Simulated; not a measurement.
# Be3N2 (P-3m1): phonon inputs changed, part 3 of 3

Which inputs matter for the phonons of Be3N2 (P-3m1), and which break the run?

DFT PBEsol, scalar-relativistic, plane waves, PAW.

So far, highest frequency on the path or at a solved wavevector (cm⁻¹): step 3 (response at finite wavevector) 1090.

### Step 6. Test: response accuracy low

The change under test: response accuracy low. The key sets when the response loops end. Against the base run the input also has a 2×2×2 q mesh and its own field response in place of the typed tensors.

input.yaml

```yaml
crystal:
  lattice:
    - [2.8050806161, 0.0, 0.0]
    - [-1.4025403081, 2.4292710732, 0.0]
    - [0.0, 0.0, 4.6328422625]
  atoms:
    - { symbol: Be, position: [0.0, 0.0, 0.0] }
    - { symbol: Be, position: [0.6666666667, 0.3333333333, 0.6490792928] }
    - { symbol: Be, position: [0.3333333333, 0.6666666667, 0.3509207072] }
    - { symbol: "N", position: [0.3333333333, 0.6666666667, 0.7476525402] }
    - { symbol: "N", position: [0.6666666667, 0.3333333333, 0.2523474598] }
kpoints:
  mp_grid: { grid: [12, 12, 8] }
hamiltonian:
  xc: pbesol
scf:
  occupations: { method: fixed }
output:
  eigenvalues: true
phonons:
  method: dfpt
  dielectric: true
  rigid_motions: translations
  qmesh: [2, 2, 2]
  temperatures: { t_max: 1000, t_step: 50 }
  qpath:
    path:
      - [[0.0, 0.0, 0.0], [0.5, 0.0, 0.0], [0.33333333, 0.33333333, 0.0], [0.0, 0.0, 0.0], [0.0, 0.0, 0.5], [0.5, 0.0, 0.5], [0.33333333, 0.33333333, 0.5], [0.0, 0.0, 0.5]]
      - [[0.5, 0.0, 0.5], [0.5, 0.0, 0.0]]
      - [[0.33333333, 0.33333333, 0.5], [0.33333333, 0.33333333, 0.0]]
    npoints: 10
  response_accuracy: low
```

The run is started by

```
> dft run input.yaml --threads 4 --pin off --max-ram 7168MiB --backend cpu --events-out ev --progress --plain --runs-dir out
```

Numbers of over 12 decimals in the logs are rounded to 6 here.

Log:

```text
[...]
Crystal: 5 atoms, lattice volume = 31.570 Å³
Basis set: ecut = 420 eV, 627 PW (Γ), exchange–correlation on 40×40×64 points (8 copies of the dense FFT grid, shifted against one another)
Bands: 13, of which v1, the nominal top of the filled ones, is band 8 counted from 1 (7 counted from 0)
Symmetry: 12 space group operations
k-points: 320 of 1152 (irreducible under 2 space group operations, time reversal used)
[...]
SCF iter   1: F=—  HF=-1032.815970 eV  |F-HF|=—  |Δ(HF+E_count)|=         —  Δρ=1.02e-2  dr2=3.34e-2  ethr=1.77e-3  ⟨swp⟩=5.1  Hψ=22517  notcnv=0  defer=907
[...]
SCF iter   7: F=-1032.805926 eV  HF=-1032.805926 eV  |F-HF|=1.66e-11  |Δ(HF+E_count)|=   1.01e-9  Δρ=5.57e-7  dr2=2.73e-11  ethr=1.00e-12  ⟨swp⟩=8.5  Hψ=25587  notcnv=0
SCF 1 converged in 7 iterations: F = -1032.805926 eV  dr2 = 2.73e-11
[...]
SCF converged after 7 iterations
Free energy (F): -1032.805926 eV
[...]
Internal energy: -1032.805926 eV  (E = F + TS)
E sigma→0 (E₀):  -1032.805926 eV
Fermi energy:    9.356234 eV
[...]
--- Band table (eV; the first three rows and the last of 320) ---
  k-point 0: bands = [... 4 lower, 7.8405, 8.9861, 8.9861, 9.3146, 15.8580, 16.5296, 17.6917, 17.6917, ... 1 higher]
  k-point 1: bands = [... 4 lower, 7.8687, 8.8727, 8.9619, 8.9619, 16.0529, 16.5640, 17.6191, 17.6191, ... 1 higher]
  k-point 2: bands = [... 4 lower, 7.9437, 7.9437, 8.8957, 8.8957, 16.1336, 17.0379, 17.4628, 17.4628, ... 1 higher]
  k-point 319: bands = [... 4 lower, 4.3079, 4.5642, 7.0043, 8.0445, 15.7474, 16.0192, 18.2967, 18.6682, ... 1 higher]
[...]
ASR residual: 3.948e-4 → 0.000e0 eV/Å²; symmetrization residual: 4.111e-5 eV/Å²
  ASR residual per site (eV/Å²): 1.04e-4 3.95e-4 3.95e-4 1.03e-4 1.03e-4
[...]
ε∞ (high-frequency dielectric tensor):
        5.015202     0.000000     0.000000
        0.000000     5.015202    -0.000000
        0.000000    -0.000000     5.608921
[...]
Born effective charges Z* (e; rows j = field, columns β = displacement):
    site 0:
         2.29793    0.00000    0.00000
         0.00000    2.29793   -0.00000
         0.00000   -0.00000    2.50481
    site 1:
         1.59491    0.00000    0.00000
         0.00000    1.59491   -0.00000
         0.00000   -0.00000    1.65066
    site 2:
         1.59491    0.00000    0.00000
         0.00000    1.59491   -0.00000
         0.00000   -0.00000    1.65066
    site 3:
        -2.74387   -0.00000   -0.00000
        -0.00000   -2.74387    0.00000
        -0.00000    0.00000   -2.90306
    site 4:
        -2.74387   -0.00000   -0.00000
        -0.00000   -2.74387    0.00000
        -0.00000    0.00000   -2.90306
  Z* charge neutrality: 9.878e-6 e pre-enforcement
[...]
optical modes at Γ without the LO–TO term, one row a degenerate level:
      ω (cm⁻¹)  modes    IR ((D/Å)²/amu)
        -90.30      2            42.4101
        267.02      1            57.2073
        413.93      2             0.0000
        586.37      1             0.0000
        773.65      1             0.0000
        799.83      1             0.5667
        809.06      2            60.2756
        817.56      2             0.0000
  optical modes at Γ + LO–TO along q̂ = [1.0000, 0.0000, 0.0000]:
      ω (cm⁻¹)  modes    IR ((D/Å)²/amu)
        -90.30      1            21.2050
        267.02      1            57.2073
        387.45      1             5.7110
        413.93      2             0.0000
        586.37      1             0.0000
        773.65      1             0.0000
        799.83      1             0.5667
        809.06      1            30.1378
        817.56      2             0.0000
       1089.93      1            45.6318
  optical modes at Γ + LO–TO along q̂ = [0.0000, 1.0000, 0.0000]:
      ω (cm⁻¹)  modes    IR ((D/Å)²/amu)
        -90.30      1            21.2050
        267.02      1            57.2073
        387.45      1             5.7110
        413.93      2             0.0000
        586.37      1             0.0000
        773.65      1             0.0000
        799.83      1             0.5667
        809.06      1            30.1378
        817.56      2             0.0000
       1089.93      1            45.6318
  optical modes at Γ + LO–TO along q̂ = [0.0000, 0.0000, 1.0000]:
      ω (cm⁻¹)  modes    IR ((D/Å)²/amu)
        -90.30      2            42.4101
        413.93      2             0.0000
        586.37      1             0.0000
        773.65      1             0.0000
        783.80      1             6.4205
        809.06      2            60.2756
        817.56      2             0.0000
        890.27      1            51.3535
--- Phonons (arbitrary-q DFPT): 4 irreducible q on the 2×2×2 mesh ---
[...]
interpolated dispersion: 94 rows × 15 modes
[...]
```

Wall time 75 s (4 threads of Arm Neoverse V1, shared host); peak memory 0.84 GiB.

Numbers from this step:

| Quantity | Value |
| --- | --- |
| sum-rule residual before enforcement | 3.95e-4 eV/Å² |
| miss of the charge sum rule | 9.88e-6 e |

Frequencies (cm⁻¹) solved at each irreducible wavevector; negative means imaginary. Frequencies by wavevector, by row:

```tsv
q in reciprocal lattice units	star	mode 1	mode 2	mode 3	mode 4	mode 13	mode 14	mode 15
0 0 0	1	-90.3	-90.3	0	0	809.1	817.6	817.6
0 0 -0.5	1	-68.6	-68.6	153.7	153.7	817.5	837.1	882.9
0 -0.5 0	3	79.3	142.7	308.1	318.3	817.5	929.6	943.6
0 -0.5 -0.5	3	-213.9	-39.5	270.9	436.3	808.9	884.5	1036
```

Without the LO-TO term. Patterns of degenerate modes are one choice out of their space. Modes at Γ, with each element's share of the kinetic energy (negative means imaginary):

```tsv
mode	frequency (cm⁻¹)	symmetry	Be %	N %
1	-90.3	Eu	86	14
2	-90.3	Eu	86	14
3	0.0	acoustic	49	51
4	0.0	acoustic	49	51
5	0.0	acoustic	49	51
6	267.0	A2u	54	46
7	413.9	Eg	26	74
8	413.9	Eg	26	74
9	586.4	A1g	58	42
10	773.6	A1g	42	58
11	799.8	A2u	97	3
12	809.1	Eu	65	35
13	809.1	Eu	65	35
14	817.6	Eg	74	26
15	817.6	Eg	74	26
```

With response accuracy low the modes at Γ move by less than 0.1 cm⁻¹.

### Step 7. Results

```
highest optical mode at the zone centre (no LO-TO term), base                  : 818 cm⁻¹
lowest optical zone-centre mode, base                                          : -90.3 cm⁻¹
highest optical mode at the zone centre (no LO-TO term), cold smearing 0.2 eV  : 818 cm⁻¹
lowest optical zone-centre mode, cold smearing 0.2 eV                          : -90.3 cm⁻¹
highest optical mode at the zone centre (no LO-TO term), response accuracy low : 818 cm⁻¹
lowest optical zone-centre mode, response accuracy low                         : -90.3 cm⁻¹
```

What this shows: With a supercell key the run was refused at the start: a supercell asked of linear response. With cold smearing 0.2 eV the modes at Γ move by less than 0.1 cm⁻¹. The gap is many times the width, so the smearing changes the occupations by next to nothing. With response accuracy low the modes at Γ move by less than 0.1 cm⁻¹. The base run itself has imaginary modes: it ran to its end, but the structure is not a minimum. The program warns that the interpolation holds no quadrupole term, so branches close to Γ can be off in this crystal. These are harmonic frequencies at zero temperature: anharmonic shifts, linewidths and thermal expansion are left out.

[Logs are printed without paths, hosts, clocks, repeated set-up lines and the standing remarks that a program may print on its own settings, such as how far it seeks lower states.]

[Hosts, paths, dates, database ids (printed as entryN), source tags and the programs' standing remarks are cut or masked in the printed files.]
